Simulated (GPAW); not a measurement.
Two runs on Tellurium (P3_121, 3 atoms a cell).

The database entry behind the starting cell differs from later determinations by our own check (inner coordinate of an old entry), so it need not match the best structure at ambient conditions.

The structure is trigonal, space group P3_121 (No. 152). Conventional cell: a = 4.454 Å, b = 4.454 Å, c = 5.924 Å, α = 90.00°, β = 90.00°, γ = 120.00°. Nearest to Te lie 2 Te at 2.86 Å.

```xyz
3
Lattice="4.4540 0.0000 0.0000 -2.2270 3.8573 0.0000 0.0000 0.0000 5.9240" Properties=species:S:1:pos:R:3 pbc="T T T"
Te    1.1981    0.0000    1.9747
Te   -0.5991    1.0376    3.9493
Te    1.6279    2.8197    0.0000
```

The cell and positions come from the Crystallography Open Database and are kept as given unless a step says otherwise. Spin-orbit coupling is left out unless a run names it.

The first (GPAW, G0W0 on PBE, PAW, 3×3×4 mesh, 121 bands, screening to 65 eV, Godby-Needs plasmon pole) moved the gap on the mesh from 0.17 eV to 0.38 eV.

Question: What gap does the second give (GPAW, G0W0 with rALDA vertex on PBE, PAW, 3×3×4 mesh, 56 bands, screening to 39 eV, Godby-Needs plasmon pole)?

0.34 eV, that is −0.04 eV from the first. 

These stock PAW sets were not made for GW; the filled d or f shell of Te lies in the frozen core, which bears on start and correction.

In the G0W0 with rALDA vertex run levels were corrected at 2 k points alone, so a gap called «on the mesh» is the least over those, and an edge elsewhere would be missed.

Wall times in the study that this comes from, which may hold more runs than are used here (GPAW, PBE, Te, 3 atoms, k-mesh 3×3×4, cutoff 450 eV), all on 4 MPI ranks of Intel Xeon Platinum 8259CL at 2.50GHz (Skylake/Cascade Lake), shared host:

| run | bands | screening cutoff | frequencies | wall time |
| --- | --- | --- | --- | --- |
| states at fixed density | 131 | – | – | 41 s |
| GW | 121 | 65 eV | plasmon pole | 6.2 min |
| GW | 56 | 39 eV | plasmon pole | 91 s |

Each time is that of one step. Some steps read the files of earlier runs, which need not all be listed here.

[Paths, hosts, dates, memory and timing lines, banners, echoed tables and standing remarks are left out of the program output.]

[Logs are printed without paths, hosts, clocks, repeated set-up lines and the standing remarks that a program may print on its own settings, such as how far it seeks lower states.]

[Runs of the session that timed out or met a known fault of the program may be left out.]

[Hosts, paths, dates, database ids (printed as entryN), source tags and the programs' standing remarks are cut or masked in the printed files.]
